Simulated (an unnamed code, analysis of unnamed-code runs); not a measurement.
# Migration in MgIn2S4 (Fd-3m): V_S hop (3.6 Å), charge +2

How high is the barrier when S changes place in MgIn2S4 (Fd-3m)? The case: V_S hop (3.6 Å), charge +2, in a cell of 112 host atoms with 1 S taken out.

Main program and level: unnamed code; plane-wave PAW DFT, PBEsol; nudged elastic band between two relaxed defect structures at fixed charge in a uniform background.

**1. The structure**

The cell holds 111 atoms: 16 Mg, 32 In and 63 S. Cell: a = 15.214 Å, b = 15.214 Å, c = 15.214 Å, α = 60.0°, β = 60.0°, γ = 60.0°. It derives from MgIn2S4 (space group Fd-3m). Nearest the centre at fractional (0.559, 0.441, 0.441): S62 at 1.79 Å, In74 at 1.90 Å, In87 at 1.90 Å, S41 at 3.10 Å, S23 at 3.10 Å, In47 at 3.23 Å, In100 at 3.23 Å, S67 at 3.36 Å. The cell carries charge +2.

The cell's shortest repeat is 15.2 Å.

**2. Relaxation of the start point, charge +2**

A barrier is counted from a minimum, so both ends are relaxed first. Small random displacements break the symmetry of the ideal sites, so that the defect can distort if it gains by it. The charge of +2 is set by the electron count, and a uniform background keeps the cell neutral.

qp2_c112k1s.start/input.yaml

```yaml
crystal:
  lattice:
    - [0.0, 10.75817517, 10.75817517]
    - [10.75817517, 0.0, 10.75817517]
    - [10.75817517, 10.75817517, 0.0]
  atoms:
    - { symbol: Mg, position: [0.25, 0.25, 0.25] }
    - { symbol: Mg, position: [0.375, 0.375, 0.375] }
[... 4 atom lines left out ...]
    - { symbol: S, position: [0.17653937, 0.44115354, 0.44115354] }
[... 2 atom lines left out ...]
    - { symbol: S, position: [0.44115354, 0.44115354, 0.17653937] }
[... 2 atom lines left out ...]
    - { symbol: S, position: [0.44115354, 0.17653937, 0.44115354] }
    - { symbol: Mg, position: [0.25, 0.25, 0.75] }
    - { symbol: Mg, position: [0.375, 0.375, 0.875] }
[... 6 atom lines left out ...]
    - { symbol: S, position: [0.44846063, 0.18384646, 0.68384646] }
    - { symbol: S, position: [0.44115354, 0.44115354, 0.67653937] }
[... 1 atom line left out ...]
    - { symbol: S, position: [0.18384646, 0.44846063, 0.68384646] }
[... 2 atom lines left out ...]
    - { symbol: Mg, position: [0.25, 0.75, 0.25] }
    - { symbol: Mg, position: [0.375, 0.875, 0.375] }
[... 6 atom lines left out ...]
    - { symbol: S, position: [0.44846063, 0.68384646, 0.18384646] }
[... 3 atom lines left out ...]
    - { symbol: S, position: [0.18384646, 0.68384646, 0.44846063] }
    - { symbol: S, position: [0.44115354, 0.67653937, 0.44115354] }
[... 2 atom lines left out ...]
    - { symbol: In, position: [0.0625, 0.5625, 0.5625] }
[... 2 atom lines left out ...]
    - { symbol: In, position: [0.3125, 0.5625, 0.5625] }
[... 1 atom line left out ...]
    - { symbol: S, position: [0.18384646, 0.68384646, 0.68384646] }
    - { symbol: S, position: [0.44846063, 0.68384646, 0.68384646] }
[... 5 atom lines left out ...]
    - { symbol: Mg, position: [0.75, 0.25, 0.25] }
    - { symbol: Mg, position: [0.875, 0.375, 0.375] }
[... 4 atom lines left out ...]
    - { symbol: S, position: [0.67653937, 0.44115354, 0.44115354] }
    - { symbol: S, position: [0.68384646, 0.18384646, 0.18384646] }
    - { symbol: S, position: [0.94846063, 0.18384646, 0.18384646] }
    - { symbol: S, position: [0.94115354, 0.44115354, 0.17653937] }
    - { symbol: S, position: [0.94115354, 0.44115354, 0.44115354] }
    - { symbol: S, position: [0.68384646, 0.44846063, 0.18384646] }
    - { symbol: S, position: [0.68384646, 0.18384646, 0.44846063] }
    - { symbol: S, position: [0.94115354, 0.17653937, 0.44115354] }
    - { symbol: Mg, position: [0.75, 0.25, 0.75] }
[... 1 atom line left out ...]
    - { symbol: In, position: [0.5625, 0.0625, 0.5625] }
    - { symbol: In, position: [0.5625, 0.0625, 0.8125] }
    - { symbol: In, position: [0.5625, 0.3125, 0.5625] }
    - { symbol: In, position: [0.8125, 0.0625, 0.5625] }
[... 1 atom line left out ...]
    - { symbol: S, position: [0.68384646, 0.18384646, 0.68384646] }
[... 3 atom lines left out ...]
    - { symbol: S, position: [0.68384646, 0.44846063, 0.68384646] }
[... 2 atom lines left out ...]
    - { symbol: Mg, position: [0.75, 0.75, 0.25] }
[... 1 atom line left out ...]
    - { symbol: In, position: [0.5625, 0.5625, 0.0625] }
    - { symbol: In, position: [0.5625, 0.5625, 0.3125] }
    - { symbol: In, position: [0.5625, 0.8125, 0.0625] }
    - { symbol: In, position: [0.8125, 0.5625, 0.0625] }
[... 1 atom line left out ...]
    - { symbol: S, position: [0.68384646, 0.68384646, 0.18384646] }
[... 4 atom lines left out ...]
    - { symbol: S, position: [0.68384646, 0.68384646, 0.44846063] }
[... 3 atom lines left out ...]
    - { symbol: In, position: [0.5625, 0.5625, 0.5625] }
[... 8 atom lines left out ...]
    - { symbol: S, position: [0.68384646, 0.94846063, 0.68384646] }
    - { symbol: S, position: [0.68384646, 0.68384646, 0.94846063] }
    - { symbol: S, position: [0.94115354, 0.67653937, 0.94115354] }
total_charge: 2
basis:
  ecutwfc: 420
  xc_grid: 2
hamiltonian:
  xc: pbesol
kpoints:
  mp_grid: { grid: [1, 1, 1], shift: [0.25, 0.25, 0.25] }
scf:
  occupations: { method: fixed }
  max_iter: 100
output:
  forces: true
relax:
  f_tol: 0.02
  max_steps: 70
  random_displacement: { amplitude: 0.03, seed: 6863 }
```

Started as:

```bash
dft run input.yaml --threads 32 --pin off --max-ram 84787MiB --backend cuda --events-out ev --progress --plain --runs-dir out --max-vram 78GiB
```

Numbers of over 12 decimals in the logs are rounded to 6 here.

What it wrote:

```text
[... repeated set-up lines and file paths are left out, and long positions are rounded to six places ...]
The last accepted step is kept in <dir> (removed where the run ends without a failure and the disk answers)
Engine: dft, aarch64-unknown-linux-gnu
Pseudopotentials: kind: paw
Pseudopotential: Mg, paw, valence charge 10, recommended cutoff 420 eV (normal), Mg.paw
Pseudopotential: In, paw, valence charge 13, recommended cutoff 420 eV (normal), In.paw
Pseudopotential: S, paw, valence charge 6, recommended cutoff 420 eV (normal), S.paw
Functional definition: PBEsol
  exchange = pbesol_x
  correlation = pbesol_c
[...]
Crystal: 111 atoms, lattice volume = 2490.267 Å³
Basis set: ecut = 420 eV, 48767 PW (Γ), exchange–correlation on 216×216×216 points (8 copies of the dense FFT grid, shifted against one another)
Bands: 587, of which v1, the nominal top of the filled ones, is band 476 counted from 1 (475 counted from 0)
Symmetry: 1 space group operations
k-points: 1
Non-local potential: Mg, projectors of the file, l = 0: 3, l = 1: 2, l = 2: 1
Non-local potential: In, projectors of the file, l = 0: 2, l = 1: 2, l = 2: 2, l = 3: 2
Non-local potential: S, projectors of the file, l = 0: 2, l = 1: 2, l = 2: 2
PAW form: soft (Blöchl's): semilocal exchange-correlation on the pseudo side does not see the compensation charge
PAW frozen core: Mg, regenerated for the run's functional, and the local potential with it (the file was generated under x = pbe(κ = 0.804, μ = 0.219515), c = pbe(β = 0.066725))
PAW frozen core: In, regenerated for the run's functional, and the local potential with it (the file was generated under x = pbe(κ = 0.804, μ = 0.219515), c = pbe(β = 0.066725))
PAW frozen core: S, regenerated for the run's functional, and the local potential with it (the file was generated under x = pbe(κ = 0.804, μ = 0.219515), c = pbe(β = 0.066725))
PAW one-centre angular grid: Mg, 110 points (default); XC on 64 Gauss nodes
PAW one-centre angular grid: In, 590 points (default); XC on 64 Gauss nodes
PAW one-centre angular grid: S, 110 points (default); XC on 64 Gauss nodes
Initial density: superposition of atomic densities (neutral atoms scaled as one to the charged cell's electrons: chi_scale 0, normalization atom), corrected by the library's trained network
Initial wavefunctions: pseudopotential atomic-orbital guess
[...]
Functional: x = pbesol(κ = 0.804, μ = 0.123457), c = pbesol(β = 0.046)
SCF iter   1: F=—  HF=-263258.638734 eV  |F-HF|=—  |Δ(HF+E_count)|=         —  Δρ=4.97e-3  dr2=2.04e0  ethr=1.77e-3  ⟨swp⟩=5.0  Hψ=1654  notcnv=0  defer=107
preconditioner: auto → Resta (q_TF=auto, 2.324 Å⁻¹)  ε∞=3.7  [insulator: Δε(μ)=1.001 eV  Ē_g=12.961 eV  n_scr=530 (ndim 8)  ℏωp=21.4 eV  f_vac=0.028  ε∞_Penn≈3.7]
SCF iter   2: F=—  HF=-263258.161682 eV  |F-HF|=—  |Δ(HF+E_count)|=   4.77e-1  Δρ=2.15e-3  dr2=3.09e-1  ethr=2.14e-4  ⟨swp⟩=3.0  Hψ=725  notcnv=0  defer=109
[...]
SCF iter   7: F=-263258.080726 eV  HF=-263258.080728 eV  |F-HF|=1.71e-6  |Δ(HF+E_count)|=   4.07e-5  Δρ=1.19e-5  dr2=7.22e-6  ethr=1.05e-9  ⟨swp⟩=4.0  Hψ=1731  notcnv=0
SCF 1 converged in 7 iterations: F = -263258.080726 eV  dr2 = 7.22e-6
  greatest PAW one-centre occupation: 1.000 electrons in one spin orbital (limit 2), on the Mg atom at site 13 (counted from 0), in its partial waves of l = 0
relax step   1: F+E_penalty+E_count = -263258.08072621 eV  Δ(F+E_penalty+E_count) = +0.000e0 eV  max|allowed force component| = 1.650e0 eV/Å  Δτ_max = 0.0000 Å  (7 SCF iters, dr2 threshold 1.00e-5 eV, accepted)
[... the SCF cycles and remarks between the steps are left out from here to the last step ...]
relax step   2: F+E_penalty+E_count = -263259.28592513 eV  Δ(F+E_penalty+E_count) = -1.205e0 eV  max|allowed force component| = 4.709e-1 eV/Å  Δτ_max = 0.1947 Å  (6 SCF iters, dr2 threshold 1.00e-4 eV, accepted)
relax step   3: F+E_penalty+E_count = -263259.57024045 eV  Δ(F+E_penalty+E_count) = -2.843e-1 eV  max|allowed force component| = 2.939e-1 eV/Å  Δτ_max = 0.1964 Å  (7 SCF iters, dr2 threshold 1.39e-5 eV, accepted)
relax step   4: F+E_penalty+E_count = -263259.68082992 eV  Δ(F+E_penalty+E_count) = -1.106e-1 eV  max|allowed force component| = 1.730e-1 eV/Å  Δτ_max = 0.1951 Å  (7 SCF iters, dr2 threshold 7.04e-6 eV, accepted)
relax step   5: F+E_penalty+E_count = -263259.72848551 eV  Δ(F+E_penalty+E_count) = -4.766e-2 eV  max|allowed force component| = 9.576e-2 eV/Å  Δτ_max = 0.1940 Å  (7 SCF iters, dr2 threshold 1.04e-5 eV, accepted)
relax step   6: F+E_penalty+E_count = -263259.75589163 eV  Δ(F+E_penalty+E_count) = -2.741e-2 eV  max|allowed force component| = 5.635e-2 eV/Å  Δτ_max = 0.1955 Å  (7 SCF iters, dr2 threshold 2.81e-6 eV, accepted)
relax step   7: F+E_penalty+E_count = -263259.77568029 eV  Δ(F+E_penalty+E_count) = -1.979e-2 eV  max|allowed force component| = 3.578e-2 eV/Å  Δτ_max = 0.1965 Å  (8 SCF iters, dr2 threshold 9.72e-7 eV, accepted)
relax step   8: F+E_penalty+E_count = -263259.79298458 eV  Δ(F+E_penalty+E_count) = -1.730e-2 eV  max|allowed force component| = 2.980e-2 eV/Å  Δτ_max = 0.1985 Å  (8 SCF iters, dr2 threshold 4.43e-7 eV, accepted)
relax step   9: F+E_penalty+E_count = -263259.80674172 eV  Δ(F+E_penalty+E_count) = -1.376e-2 eV  max|allowed force component| = 3.135e-2 eV/Å  Δτ_max = 0.1931 Å  (9 SCF iters, accepted)
relax step  10: F+E_penalty+E_count = -263259.80875753 eV  Δ(F+E_penalty+E_count) = -2.016e-3 eV  max|allowed force component| = 4.214e-2 eV/Å  Δτ_max = 0.1959 Å  (8 SCF iters, dr2 threshold 6.82e-7 eV, accepted)
relax step  11: F+E_penalty+E_count = -263259.81187351 eV  Δ(F+E_penalty+E_count) = -3.116e-3 eV  max|allowed force component| = 1.997e-2 eV/Å  Δτ_max = 0.0743 Å  (6 SCF iters, dr2 threshold 1.78e-6 eV, accepted)
[...]
relax step  12: F+E_penalty+E_count = -263259.81187371 eV  Δ(F+E_penalty+E_count) = -1.984e-7 eV  max|allowed force component| = 1.997e-2 eV/Å  Δτ_max = 0.0000 Å  (3 SCF iters, accepted)
[...]
- { symbol: S, position: [0.184687, 0.681138, 0.951655] }
    - { symbol: S, position: [0.442637, 0.676857, 0.941664] }
    - { symbol: Mg, position: [0.747665, 0.250997, 0.250982] }
    - { symbol: Mg, position: [0.874644, 0.374664, 0.374637] }
    - { symbol: In, position: [0.560156, 0.064213, 0.064164] }
    - { symbol: In, position: [0.561745, 0.062107, 0.315337] }
    - { symbol: In, position: [0.561739, 0.315340, 0.062188] }
    - { symbol: In, position: [0.811919, 0.063355, 0.063326] }
    - { symbol: S, position: [0.670839, 0.441128, 0.441145] }
    - { symbol: S, position: [0.682062, 0.184896, 0.184916] }
    - { symbol: S, position: [0.946392, 0.183437, 0.183448] }
    - { symbol: S, position: [0.942208, 0.440212, 0.176185] }
    - { symbol: S, position: [0.938375, 0.441809, 0.441749] }
    - { symbol: S, position: [0.681157, 0.451204, 0.187429] }
    - { symbol: S, position: [0.681168, 0.187486, 0.451176] }
    - { symbol: S, position: [0.942224, 0.176212, 0.440228] }
    - { symbol: Mg, position: [0.753796, 0.251211, 0.753854] }
    - { symbol: Mg, position: [0.874838, 0.374260, 0.874906] }
    - { symbol: In, position: [0.564325, 0.061130, 0.564327] }
    - { symbol: In, position: [0.562819, 0.060355, 0.815586] }
    - { symbol: In, position: [0.576823, 0.299962, 0.576928] }
    - { symbol: In, position: [0.815524, 0.060456, 0.562793] }
    - { symbol: S, position: [0.676781, 0.442707, 0.941720] }
    - { symbol: S, position: [0.691757, 0.176876, 0.691782] }
    - { symbol: S, position: [0.951603, 0.184733, 0.681164] }
    - { symbol: S, position: [0.941619, 0.442683, 0.676838] }
    - { symbol: S, position: [0.940263, 0.441760, 0.940270] }
    - { symbol: S, position: [0.683777, 0.448720, 0.683788] }
    - { symbol: S, position: [0.681077, 0.184787, 0.951633] }
    - { symbol: S, position: [0.940656, 0.176593, 0.940738] }
    - { symbol: Mg, position: [0.753776, 0.753843, 0.251244] }
    - { symbol: Mg, position: [0.874813, 0.874909, 0.374275] }
    - { symbol: In, position: [0.564263, 0.564434, 0.061083] }
    - { symbol: In, position: [0.576879, 0.576876, 0.299956] }
    - { symbol: In, position: [0.562786, 0.815584, 0.060457] }
    - { symbol: In, position: [0.815522, 0.562837, 0.060384] }
    - { symbol: S, position: [0.676772, 0.941718, 0.442691] }
    - { symbol: S, position: [0.691742, 0.691785, 0.176904] }
    - { symbol: S, position: [0.951569, 0.681160, 0.184780] }
    - { symbol: S, position: [0.940642, 0.940696, 0.176604] }
    - { symbol: S, position: [0.940230, 0.940339, 0.441709] }
    - { symbol: S, position: [0.681110, 0.951619, 0.184731] }
    - { symbol: S, position: [0.683718, 0.683861, 0.448734] }
    - { symbol: S, position: [0.941655, 0.676859, 0.442698] }
    - { symbol: Mg, position: [0.750138, 0.750251, 0.750213] }
    - { symbol: Mg, position: [0.875510, 0.875595, 0.875611] }
    - { symbol: In, position: [0.563343, 0.563452, 0.563396] }
    - { symbol: In, position: [0.562863, 0.562841, 0.813045] }
    - { symbol: In, position: [0.562795, 0.813081, 0.562905] }
    - { symbol: In, position: [0.812979, 0.562924, 0.562825] }
    - { symbol: S, position: [0.676424, 0.942490, 0.942500] }
    - { symbol: S, position: [0.683957, 0.684032, 0.684022] }
    - { symbol: S, position: [0.949335, 0.684899, 0.684906] }
    - { symbol: S, position: [0.942378, 0.942458, 0.676512] }
    - { symbol: S, position: [0.941503, 0.941568, 0.941551] }
    - { symbol: S, position: [0.684865, 0.949423, 0.684859] }
    - { symbol: S, position: [0.684822, 0.684934, 0.949387] }
    - { symbol: S, position: [0.942401, 0.676514, 0.942492] }
```

It took 13 s on 1 × NVIDIA GB200 with 32 threads of Arm Neoverse V2, shared host; peak memory 1.6 GiB; 44 s of CPU time.

Step by step:

```tsv
step	energy less that of the first step (eV)	largest force component (eV/Å)
1	0.0000	1.6497
2	-1.2052	0.4709
3	-1.4895	0.2939
4	-1.6001	0.1730
5	-1.6478	0.0958
6	-1.6752	0.0563
7	-1.6950	0.0358
8	-1.7123	0.0298
9	-1.7260	0.0313
10	-1.7280	0.0421
11	-1.7311	0.0200
12	-1.7311	0.0200
```

The atoms that moved most (Å, from the sites as typed, ahead of the random displacement):

```tsv
atom	dx	dy	dz	length
Mg2	-0.932	-0.932	-0.932	1.614
In74	0.020	0.309	0.019	0.311
In87	0.019	0.020	0.309	0.310
In47	0.309	0.019	0.019	0.310
Mg1	-0.114	-0.114	-0.115	0.198
S77	0.010	0.170	0.010	0.171
S49	0.170	0.009	0.010	0.171
S91	0.010	0.010	0.170	0.171
```

Neighbours of S62 at the end:

```tsv
atom	distance (Å)
Mg57	2.532
In87	2.570
In74	2.570
In100	2.641
S23	3.496
S41	3.496
S68	3.711
S67	3.711
```

Numbers from this step:

```
free energy                                                                                       : -263259.8119 eV
r.m.s. move of the farther half of the atoms                                                      : 0.05332 Å
largest move from the ideal geometry of this structure, a common shift of the far atoms taken out : 1.618 Å
```

The relaxation gained 1.731 eV and ended with a largest force component of 0.020 eV/Å.

**3. Relaxation of the end point, charge +2**

The end point is relaxed in the same cell and settings, so that the two energies compare. Atoms more than 3.2 Å from the middle of the hop start where the first relaxation left them, the nearer ones on or close to their ideal places, with small random displacements.

qp2_c112k1s.end/input.yaml

```yaml
crystal:
  lattice:
    - [0.0, 10.75817517, 10.75817517]
    - [10.75817517, 0.0, 10.75817517]
    - [10.75817517, 10.75817517, 0.0]
  atoms:
    - { symbol: Mg, position: [0.2445466, 0.2446905, 0.24472209] }
    - { symbol: Mg, position: [0.33154088, 0.33170387, 0.33172136] }
[... 20 atom lines left out ...]
    - { symbol: S, position: [0.44115354, 0.44115354, 0.67653937] }
[... 12 atom lines left out ...]
    - { symbol: S, position: [0.45101717, 0.68122334, 0.1874686] }
[... 4 atom lines left out ...]
    - { symbol: S, position: [0.44115354, 0.67653937, 0.44115354] }
[... 5 atom lines left out ...]
    - { symbol: In, position: [0.29976909, 0.57691999, 0.57687659] }
[... 8 atom lines left out ...]
    - { symbol: Mg, position: [0.74756015, 0.25097701, 0.25098527] }
    - { symbol: Mg, position: [0.87453856, 0.3746441, 0.37464071] }
[... 4 atom lines left out ...]
    - { symbol: S, position: [0.441058, 0.441058, 0.441058] }
[... 4 atom lines left out ...]
    - { symbol: S, position: [0.68105209, 0.45118408, 0.18743265] }
    - { symbol: S, position: [0.68106268, 0.1874665, 0.45117954] }
[... 5 atom lines left out ...]
    - { symbol: In, position: [0.5625, 0.3125, 0.5625] }
[... 12 atom lines left out ...]
    - { symbol: In, position: [0.5625, 0.5625, 0.3125] }
[... 12 atom lines left out ...]
    - { symbol: In, position: [0.56323766, 0.5634321, 0.56339984] }
[... 10 atom lines left out ...]
    - { symbol: S, position: [0.94229614, 0.67649434, 0.94249533] }
total_charge: 2
basis:
  ecutwfc: 420
  xc_grid: 2
hamiltonian:
  xc: pbesol
kpoints:
  mp_grid: { grid: [1, 1, 1], shift: [0.25, 0.25, 0.25] }
scf:
  occupations: { method: fixed }
  max_iter: 100
output:
  forces: true
relax:
  f_tol: 0.02
  max_steps: 70
  random_displacement: { amplitude: 0.01, seed: 6863 }
```

What it wrote:

```text
[...]
Crystal: 111 atoms, lattice volume = 2490.267 Å³
Basis set: ecut = 420 eV, 48767 PW (Γ), exchange–correlation on 216×216×216 points (8 copies of the dense FFT grid, shifted against one another)
Bands: 587, of which v1, the nominal top of the filled ones, is band 476 counted from 1 (475 counted from 0)
Symmetry: 1 space group operations
k-points: 1
[...]
SCF iter   1: F=—  HF=-263257.759307 eV  |F-HF|=—  |Δ(HF+E_count)|=         —  Δρ=4.94e-3  dr2=1.78e0  ethr=1.77e-3  ⟨swp⟩=5.0  Hψ=1652  notcnv=0  defer=109
[...]
SCF iter   2: F=—  HF=-263257.337809 eV  |F-HF|=—  |Δ(HF+E_count)|=   4.21e-1  Δρ=2.00e-3  dr2=2.41e-1  ethr=1.87e-4  ⟨swp⟩=2.0  Hψ=827  notcnv=0  defer=109
[...]
SCF iter   8: F=-263257.277556 eV  HF=-263257.277555 eV  |F-HF|=2.47e-7  |Δ(HF+E_count)|=   1.05e-5  Δρ=5.84e-6  dr2=1.48e-6  ethr=1.05e-9  ⟨swp⟩=4.0  Hψ=1718  notcnv=0
[...]
- { symbol: S, position: [0.679754, 0.451353, 0.187623] }
[...]
- { symbol: Mg, position: [0.750190, 0.250979, 0.747858] }
    - { symbol: Mg, position: [0.875835, 0.374319, 0.874678] }
    - { symbol: In, position: [0.561078, 0.060483, 0.562609] }
    - { symbol: In, position: [0.560914, 0.060236, 0.815530] }
    - { symbol: In, position: [0.545680, 0.299908, 0.577524] }
    - { symbol: In, position: [0.809812, 0.061257, 0.564317] }
[...]
- { symbol: Mg, position: [0.750190, 0.747846, 0.250993] }
    - { symbol: Mg, position: [0.875839, 0.874665, 0.374329] }
[...]
- { symbol: Mg, position: [0.749349, 0.750117, 0.750132] }
    - { symbol: Mg, position: [0.875773, 0.874750, 0.874761] }
    - { symbol: In, position: [0.545629, 0.577048, 0.577058] }
    - { symbol: In, position: [0.561334, 0.562618, 0.815445] }
    - { symbol: In, position: [0.561331, 0.815430, 0.562641] }
    - { symbol: In, position: [0.810163, 0.564099, 0.564108] }
[...]
- { symbol: S, position: [0.941532, 0.940714, 0.940726] }
    - { symbol: S, position: [0.680508, 0.949369, 0.684789] }
    - { symbol: S, position: [0.680502, 0.684781, 0.949384] }
    - { symbol: S, position: [0.938508, 0.676719, 0.941933] }
[key lines of the parts left out:]
SCF converged after 4 iterations
```

Elapsed: 18 s, on 1 × NVIDIA GB200 with 32 threads; peak memory 1.7 GiB; 64 s of CPU time.

Step by step:

```tsv
step	energy less that of the first step (eV)	largest force component (eV/Å)
1	0.0000	1.5688
2	-1.3175	0.6947
3	-1.6976	0.2736
4	-1.8122	0.1803
5	-1.8761	0.0836
6	-1.9368	0.1391
7	-2.0095	0.2198
8	-2.1073	0.2904
9	-2.2289	0.3365
10	-2.3625	0.2999
11	-2.4615	0.0990
12	-2.5032	0.0588
13	-2.5284	0.0546
14	-2.5310	0.0772
15	-2.5374	0.0137
16	-2.5374	0.0137
```

The atoms that moved most (Å, from the sites as typed, ahead of the random displacement):

```tsv
atom	dx	dy	dz	length
Mg57	-0.934	0.946	0.946	1.631
Mg2	0.927	0.942	0.942	1.623
Mg1	0.007	0.229	0.229	0.323
In74	0.026	-0.019	-0.316	0.318
In87	0.026	-0.316	-0.020	0.318
In100	0.293	-0.042	-0.043	0.299
In47	-0.284	-0.040	-0.041	0.290
S36	-0.006	-0.243	-0.013	0.244
```

Neighbours of S62 at the end:

```tsv
atom	distance (Å)
Mg2	2.532
In87	2.570
In74	2.570
In47	2.646
S41	3.498
S23	3.498
S68	3.706
S67	3.706
```

Read from the output:

| Quantity | Value |
| --- | --- |
| free energy | -263259.8150 eV |
| r.m.s. move of the farther half of the atoms | 0.05293 Å |
| largest move from the ideal geometry of this structure, a common shift of the far atoms taken out | 1.633 Å |

The relaxation gained 2.537 eV and ended with a largest force component of 0.014 eV/Å. The end lies 0.003 eV below the start.

[end of part 1 of 3]

[Logs are printed without paths, hosts, clocks, repeated set-up lines and the standing remarks that a program may print on its own settings, such as how far it seeks lower states.]

[Hosts, paths, dates, database ids (printed as entryN), source tags and the programs' standing remarks are cut or masked in the printed files.]
